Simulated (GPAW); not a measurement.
## NaH: what the settings do to the optical spectrum

Aim: to see which settings the spectrum of NaH depends on, and what each costs.

Method: DFT, revPBE, plane-wave PAW (GPAW data sets), scalar-relativistic, RPA, optical limit, in GPAW 26.7.0.

**1. Starting point**

It takes space group Fm-3m (No. 225, cubic). Conventional cell: a = 4.880 Å, b = 4.880 Å, c = 4.880 Å, α = 90.00°, β = 90.00°, γ = 90.00°. Nearest to Na lie 6 H at 2.44 Å. Nearest to H lie 6 Na at 2.44 Å. Farther neighbours are not listed.

**2. Ground state**

First the ground state: is it a metal or has it a gap?

This step: DFT, revPBE, plane-wave PAW (GPAW data sets), scalar-relativistic, ground state (GPAW 26.7.0).

File gs.py:

```python
from ase import Atoms
from ase.dft.bandgap import bandgap
from gpaw import GPAW, PW, FermiDirac

atoms = Atoms(['Na', 'H'],
              cell=[[0.000000000000, 2.440000000000, 2.440000000000],
                    [2.440000000000, 0.000000000000, 2.440000000000],
                    [2.440000000000, 2.440000000000, 0.000000000000]],
              scaled_positions=[[0.000000000000, 0.000000000000, 0.000000000000],
                                [0.500000000000, 0.500000000000, 0.500000000000]],
              pbc=[True, True, True])
atoms.calc = GPAW(mode=PW(500), xc='revPBE', kpts={'size': (8, 8, 8), 'gamma': True},
                  occupations=FermiDirac(0.05), maxiter=150, txt='gs.txt')
print('energy (eV)', atoms.get_potential_energy())
print('Fermi level (eV)', atoms.calc.get_fermi_level())
print('valence electrons', atoms.calc.get_number_of_electrons())
print('gap (eV)', bandgap(atoms.calc, output=None)[0])
print('direct gap (eV)', bandgap(atoms.calc, direct=True, output=None)[0])
atoms.calc.write('gs.gpw')
```

Launch:

```bash
$ OMP_NUM_THREADS=1 python gs.py
```

Numbers of over 12 decimals in the logs are rounded to 6 here.

Output:

```text
__  _  _
 | _ |_)|_||  |
 |__||  | ||/\| - 26.7.0

Versions:
  Python: 3.12.14
  ASE:    3.29.0
  Numpy:  2.5.5
  Scipy:  1.18.1
  Libxc:  7.0.0

Input parameters:
  mode=PW(ecut=500.0),
  kpts=MonkhorstPack(size=(8, 8, 8), gamma=True),
  maxiter=150,
  occupations=Occupations(name='fermi-dirac', width=0.05, fixmagmom=False),
  xc=XC(name='revPBE')

Diagonalizing LCAO Hamiltonian
Converting LCAO to pw mode

[...]
|          6 |        15.152 |     0.000 |
|          7 |        15.152 |     0.000 |

Gap: 3.902 eV
Transition (v -> c):
  (s=0, k=16, n=3, [0.50, 0.25, -0.25]) -> (s=0, k=28, n=4, [0.50, 0.50, 0.50])
Direct/indirect transitions are different
Direct gap: 4.717 eV
Transition at: (s=0, k=28, n=3, [0.50, 0.50, 0.50])

--- standard output ---
energy (eV) -4.873316
Fermi level (eV) 0.069409
valence electrons 8.0
gap (eV) 3.902003
direct gap (eV) 4.716647
[key lines of the parts left out:]
Converged in 9 steps
Free energy:      -4.873316
dipole moment: (-4.532920, -4.532920, -4.532920)  # |e|*Ang
```

Wall time 5.6 s (1 thread of Intel Xeon Platinum 8488C (Sapphire Rapids), shared host); peak memory 0.12 GiB.

Read-outs, printed or worked out from the files:

```
energy                 : -4.873 eV
Fermi energy           : 0.06941 eV
gap on the k-mesh      : 3.902 eV
direct gap on the mesh : 4.717 eV
electrons              : 8
```

There is a gap, 3.90 eV on this mesh (points off the mesh can give less), so no carriers' term is needed.

**3. Bands for the response**

At the fixed density, many empty bands are solved on the mesh of the response, since the spectrum sums over them.

This step: DFT, revPBE, plane-wave PAW (GPAW data sets), scalar-relativistic, bands at fixed density (GPAW 26.7.0).

File nscf.py:

```python
from ase.dft.bandgap import bandgap
from gpaw import GPAW, FermiDirac

calc = GPAW('gs.gpw').fixed_density(kpts={'size': (12, 12, 12), 'gamma': True}, nbands=27, convergence={'bands': 21},
                                    occupations=FermiDirac(0.001), txt='nscf.txt')
print('gap (eV)', bandgap(calc, output=None)[0])
print('direct gap (eV)', bandgap(calc, direct=True, output=None)[0])
print('top band over the Fermi level (eV)', min(calc.get_eigenvalues(kpt=k)[20] for k in range(len(calc.get_ibz_k_points()))) - calc.get_fermi_level())
calc.write('full.gpw', mode='all')
```

Launch:

```bash
$ OMP_NUM_THREADS=1 python nscf.py
```

Output:

```text
Diagonalizing LCAO Hamiltonian
Converting LCAO to pw mode
convergence criteria:
- Maximum integral of absolute [eigenst]ate change: 4e-08 eV^2 / valence electron
maximum number of iterations: 150

SCF iterations
|iter     |      energy | eigst |  dens |
|iter:   1||             | +3.49 |       |
|iter:   2||             | +1.61 |       |
|iter:   3||             | -1.12 |       |
|iter:   4||             | -2.98 |       |
|iter:   5||             | -4.95 |       |
|iter:   6||             | -6.59 |       |
|iter:   7||             | -7.37 |       |
|iter:   8||             | -8.03c|       |
SCF steps: 8
  __  _  _
 | _ |_)|_||  |
 |__||  | ||/\| - 26.7.0

Versions:
  Python: 3.12.14
  ASE:    3.29.0
  Numpy:  2.5.5
  Scipy:  1.18.1
  Libxc:  7.0.0

Input parameters:
  mode=PW(ecut=500.0),
  convergence={'bands': 21},
  gpts=array([18, 18, 18]),
  kpts=MonkhorstPack(size=(12, 12, 12), gamma=True),
  maxiter=150,
  nbands=27,
  occupations=Occupations(name='fermi-dirac', width=0.001, fixmagmom=False),
  parallel={},
  xc=XC(name='revPBE')

--- standard output ---
gap (eV) 3.902003
direct gap (eV) 4.716647
top band over the Fermi level (eV) 33.903547
```

Wall time 21 s (1 thread); peak memory 0.16 GiB.

**4. Dielectric function, RPA**

Local fields let the induced charge screen the field inside the cell, which as a rule lowers ε, most along directions where the density is uneven.

This step: DFT, revPBE, plane-wave PAW (GPAW data sets), scalar-relativistic, RPA, optical limit (GPAW 26.7.0).

File df.py:

```python
from gpaw.response.df import DielectricFunction

df = DielectricFunction('full.gpw', frequencies={'type': 'nonlinear', 'domega0': 0.03, 'omega2': 8},
                        ecut=30,
                        eta=0.1,
                        nbands=21,
                        txt='df.txt')
for direction in ['x']:
    df.get_dielectric_function(xc='RPA', direction=direction, filename=f'df_{direction}.csv')
```

Launch:

```bash
$ OMP_NUM_THREADS=1 python df.py
```

Output:

```text
Using integrator: PointIntegrator
NonLinearFrequencyDescriptor(from 0.000 to 66.562 eV, 500 points)
Nonperiodic BCs:  [False False False]
Using integrator: PointIntegrator
NonLinearFrequencyDescriptor(from 0.000 to 66.562 eV, 500 points)
Nonperiodic BCs:  [False False False]

Calculating chi0 body with:
    Ground state adapter containing:
    Number of spins: 1
    Number of kpoints: 1728
    Number of irreducible kpoints: 72
    Number of completely occupied states: 4
    Number of partially occupied states: 4

    Linear response parametrization:
    q_c: [0.0, 0.0, 0.0]
[...]
Calculating chi0 optical extensions with:
    Ground state adapter containing:
    Number of spins: 1
    Number of kpoints: 1728
    Number of irreducible kpoints: 72
    Number of completely occupied states: 4
    Number of partially occupied states: 4

    Linear response parametrization:
    Number of frequency points: 500
    Planewave cutoff: 30.0
    Number of bands: 21
    Number of planewaves: 15
    Broadening (eta): 0.1
Integrating chi0 head and wings.

Symmetries of q_c:
    Direct symmetries (Uq -> q): 48
    Indirect symmetries (TUq -> q): 0
In total 48 allowed symmetries.

72 groups of equivalent kpoints. 95.833333% reduction.

Integral kind: spectral function wings
```

Run time: 5 s. Hardware: 1 thread; peak memory 0.18 GiB.

This step gave:

* electronic dielectric constant ε∞, mean over x, y and z (by symmetry where fewer were run): 2.701
* main peak of Im epsilon, first axis: 5.715 eV
* centre of weight of the strongest loss peak in the window: 10.72 eV

The Im ε, E ∥ x has structure finer than the step of the table below, so its rows give means over 1 eV, whole bins alone (the curve runs from 0 to 29.9 eV). Peaks (eV: height): 5.7: 8.76, 6.8: 4.21, 7.7: 2.49.

Values under the direct gap are tails of Lorentzian lines. The Im ε, E ∥ x by photon energy; means over each step:

```
photon energy (eV)  Im ε, E ∥ x
                 1      0.00942
                 2       0.0231
                 3       0.0525
                 4        0.182
                 5         3.39
                 6         5.59
                 7         2.48
                 8         1.47
                 9        0.895
                10        0.634
                11        0.549
                12        0.449
                13        0.338
                14        0.283
                15        0.235
                16        0.159
                17        0.135
                18        0.102
                19       0.0722
                20       0.0736
                21        0.112
                22        0.126
                23       0.0950
                24       0.0903
                25       0.0636
                26       0.0794
                27        0.119
                28        0.117
                29       0.0901
```

**5. Bootstrap kernel with scissors of 2 eV**

The bootstrap kernel takes its long-range strength from the dielectric function itself, with no typed parameter.

This step: DFT, revPBE, plane-wave PAW (GPAW data sets), scalar-relativistic, linear-response TDDFT with the bootstrap kernel, optical limit (GPAW 26.7.0).

df.py: that of step 4 with these lines changed.

```diff
@@ -6,4 +6,5 @@
                         nbands=21,
+                        eshift=2,
                         txt='df.txt')
 for direction in ['x']:
-    df.get_dielectric_function(xc='RPA', direction=direction, filename=f'df_{direction}.csv')
+    df.get_dielectric_function(xc='Bootstrap', direction=direction, filename=f'df_{direction}.csv')
```

Launch:

```bash
$ OMP_NUM_THREADS=1 python df.py
```

Output:

```text
Using integrator: PointIntegrator
NonLinearFrequencyDescriptor(from 0.000 to 66.562 eV, 500 points)
Nonperiodic BCs:  [False False False]
Using integrator: PointIntegrator
NonLinearFrequencyDescriptor(from 0.000 to 66.562 eV, 500 points)
Nonperiodic BCs:  [False False False]

Calculating chi0 body with:
    Ground state adapter containing:
    Number of spins: 1
    Number of kpoints: 1728
    Number of irreducible kpoints: 72
    Number of completely occupied states: 4
    Number of partially occupied states: 4

    Linear response parametrization:
    q_c: [0.0, 0.0, 0.0]
[...]
Calculating chi0 optical extensions with:
    Ground state adapter containing:
    Number of spins: 1
    Number of kpoints: 1728
    Number of irreducible kpoints: 72
    Number of completely occupied states: 4
    Number of partially occupied states: 4

    Linear response parametrization:
    Number of frequency points: 500
    Planewave cutoff: 30.0
    Number of bands: 21
    Number of planewaves: 15
    Broadening (eta): 0.1
Integrating chi0 head and wings.

Symmetries of q_c:
    Direct symmetries (Uq -> q): 48
    Indirect symmetries (TUq -> q): 0
In total 48 allowed symmetries.

72 groups of equivalent kpoints. 95.833333% reduction.

Integral kind: spectral function wings
```

The job ended after 4.9 s (1 thread; peak memory 0.17 GiB).

This step gave:

| Item | Value |
| --- | --- |
| electronic dielectric constant ε∞, mean over x, y and z (by symmetry where fewer were run) | 2.952 |
| main peak of Im epsilon, first axis | 6.484 eV |
| centre of weight of the strongest loss peak in the window | 11.90 eV |

The Im ε has structure finer than the step of the table below, so its rows give means over 1 eV, whole bins alone (the curve runs from 0 to 29.9 eV). Peaks (eV: height): base run 5.7: 8.76, 6.8: 4.21, 7.7: 2.49; bootstrap kernel with scissors of 2 eV 6.5: 41.9.

The runs together. Table of Im ε by photon energy; means over each step:

```
photon energy (eV)  base run  bootstrap kernel with scissors of 2 eV
                 1   0.00942                                 0.00840
                 2    0.0231                                  0.0194
                 3    0.0525                                  0.0382
                 4     0.182                                  0.0810
                 5      3.39                                   0.242
                 6      5.59                                    7.02
                 7      2.48                                    7.82
                 8      1.47                                    1.63
                 9     0.895                                    1.10
                10     0.634                                   0.750
                11     0.549                                   0.579
                12     0.449                                   0.449
                13     0.338                                   0.396
                14     0.283                                   0.338
                15     0.235                                   0.268
                16     0.159                                   0.232
                17     0.135                                   0.192
                18     0.102                                   0.125
                19    0.0722                                   0.115
                20    0.0736                                  0.0854
                21     0.112                                  0.0650
                22     0.126                                  0.0694
                23    0.0950                                   0.109
                24    0.0903                                   0.108
                25    0.0636                                  0.0811
                26    0.0794                                  0.0759
                27     0.119                                  0.0535
                28     0.117                                  0.0703
                29    0.0901                                   0.116
```

ε∞ goes from 2.70 to 2.95, the main peak, at 5.72 eV before, now lies at 6.48 eV and the centre of weight of the strongest loss peak goes from 10.7 to 11.9 eV, at about the same cost with the bands' step included (this step alone took 4.9 s, against 5 s). Kernel and scissors change together here, so their effects are mixed.

**6. Local-field cutoff, 100 eV**

Local fields come from the short-wavelength part of the response; the cutoff sets how many plane waves describe it.

This step: DFT, revPBE, plane-wave PAW (GPAW data sets), scalar-relativistic, RPA, optical limit (GPAW 26.7.0).

File df.py:

```python
from gpaw.response.df import DielectricFunction

df = DielectricFunction('full.gpw', frequencies={'type': 'nonlinear', 'domega0': 0.03, 'omega2': 8},
                        ecut=100,
                        eta=0.1,
                        nbands=21,
                        txt='df.txt')
for direction in ['x']:
    df.get_dielectric_function(xc='RPA', direction=direction, filename=f'df_{direction}.csv')
```

Launch:

```bash
$ OMP_NUM_THREADS=1 python df.py
```

Output:

```text
Using integrator: PointIntegrator
NonLinearFrequencyDescriptor(from 0.000 to 66.562 eV, 500 points)
Nonperiodic BCs:  [False False False]
Using integrator: PointIntegrator
NonLinearFrequencyDescriptor(from 0.000 to 66.562 eV, 500 points)
Nonperiodic BCs:  [False False False]

Calculating chi0 body with:
    Ground state adapter containing:
    Number of spins: 1
    Number of kpoints: 1728
    Number of irreducible kpoints: 72
    Number of completely occupied states: 4
    Number of partially occupied states: 4

    Linear response parametrization:
    q_c: [0.0, 0.0, 0.0]
[...]
Calculating chi0 optical extensions with:
    Ground state adapter containing:
    Number of spins: 1
    Number of kpoints: 1728
    Number of irreducible kpoints: 72
    Number of completely occupied states: 4
    Number of partially occupied states: 4

    Linear response parametrization:
    Number of frequency points: 500
    Planewave cutoff: 100.0
    Number of bands: 21
    Number of planewaves: 59
    Broadening (eta): 0.1
Integrating chi0 head and wings.

Symmetries of q_c:
    Direct symmetries (Uq -> q): 48
    Indirect symmetries (TUq -> q): 0
In total 48 allowed symmetries.

72 groups of equivalent kpoints. 95.833333% reduction.

Integral kind: spectral function wings
```

Run time: 5.7 s. Hardware: 1 thread; peak memory 0.25 GiB.

This step gave:

| Property | Result |
| --- | --- |
| electronic dielectric constant ε∞, mean over x, y and z (by symmetry where fewer were run) | 2.691 |
| main peak of Im epsilon, first axis | 5.716 eV |
| centre of weight of the strongest loss peak in the window | 10.70 eV |

The Im ε has structure finer than the step of the table below, so its rows give means over 1 eV, whole bins alone (the curve runs from 0 to 29.9 eV). Peaks (eV: height): base run 5.7: 8.76, 6.8: 4.21, 7.7: 2.49; local-field cutoff, 100 eV 5.7: 8.70, 6.8: 4.19, 7.7: 2.49.

The runs together. Table of Im ε by photon energy; means over each step:

```
photon energy (eV)  base run  local-field cutoff, 100 eV
                 1   0.00942                     0.00935
                 2    0.0231                      0.0229
                 3    0.0525                      0.0521
                 4     0.182                       0.180
                 5      3.39                        3.36
                 6      5.59                        5.56
                 7      2.48                        2.47
                 8      1.47                        1.46
                 9     0.895                       0.890
                10     0.634                       0.629
                11     0.549                       0.545
                12     0.449                       0.446
                13     0.338                       0.335
                14     0.283                       0.280
                15     0.235                       0.233
                16     0.159                       0.159
                17     0.135                       0.134
                18     0.102                       0.101
                19    0.0722                      0.0707
                20    0.0736                      0.0712
                21     0.112                       0.106
                22     0.126                       0.124
                23    0.0950                      0.0929
                24    0.0903                      0.0897
                25    0.0636                      0.0640
                26    0.0794                      0.0802
                27     0.119                       0.119
                28     0.117                       0.118
                29    0.0901                      0.0886
```

ε∞ goes from 2.70 to 2.69, the main peak stays at 5.72 eV and the centre of weight of the strongest loss peak stays at 10.7 eV, at about the same cost with the bands' step included (this step alone took 5.7 s, against 5 s).

**7. A changed input**

In this try the input is made faulty on purpose, to show what that does.

File df.py:

```python
from gpaw.response.df import DielectricFunction

df = DielectricFunction('full.gpw', frequencies={'type': 'nonlinear', 'domega0': 0.03, 'omega2': 8},
                        ecut=30,
                        eta=0.1,
                        nbands=21,
                        txt='df.txt')
for direction in ['w']:
    df.get_dielectric_function(xc='RPA', direction=direction, filename=f'df_{direction}.csv')
```

Launch:

```bash
$ OMP_NUM_THREADS=1 python df.py
```

Output:

```text
Using integrator: PointIntegrator
NonLinearFrequencyDescriptor(from 0.000 to 66.562 eV, 500 points)
Nonperiodic BCs:  [False False False]
Using integrator: PointIntegrator
NonLinearFrequencyDescriptor(from 0.000 to 66.562 eV, 500 points)
Nonperiodic BCs:  [False False False]

Calculating chi0 body with:
    Ground state adapter containing:
    Number of spins: 1
    Number of kpoints: 1728
    Number of irreducible kpoints: 72
    Number of completely occupied states: 4
    Number of partially occupied states: 4

    Linear response parametrization:
    q_c: [0.0, 0.0, 0.0]
    Number of frequency points: 500
    Planewave cutoff: 30.0
    Number of bands: 21
    Number of planewaves: 15
    Broadening (eta): 0.1

Integrating chi0 body.

Symmetries of q_c:
    Direct symmetries (Uq -> q): 48
    Indirect symmetries (TUq -> q): 0
In total 48 allowed symmetries.

72 groups of equivalent kpoints. 95.833333% reduction.

Integral kind: spectral function

Calculating chi0 optical extensions with:
    Ground state adapter containing:
    Number of spins: 1
    Number of kpoints: 1728
    Number of irreducible kpoints: 72
    Number of completely occupied states: 4
    Number of partially occupied states: 4

    Linear response parametrization:
    Number of frequency points: 500
    Planewave cutoff: 30.0
    Number of bands: 21
    Number of planewaves: 15
    Broadening (eta): 0.1
Integrating chi0 head and wings.

Symmetries of q_c:
    Direct symmetries (Uq -> q): 48
    Indirect symmetries (TUq -> q): 0
In total 48 allowed symmetries.

72 groups of equivalent kpoints. 95.833333% reduction.

Integral kind: spectral function wings

--- standard output ---
[traceback left out]
KeyError: 'w'
```

Run time: 4.9 s. Hardware: 1 thread; peak memory 0.18 GiB.

The run ended with an error.

The fault put into the input: a direction that is no axis.

The cure is to go back to the base run's input.

(Part 1 of 2 ends here.)

[Machine, clock and banner lines and Python warnings are left out of the logs.]

[Logs are printed without paths, hosts, clocks, repeated set-up lines and the standing remarks that a program may print on its own settings, such as how far it seeks lower states.]

[Hosts, paths, dates, database ids (printed as entryN), source tags and the programs' standing remarks are cut or masked in the printed files.]
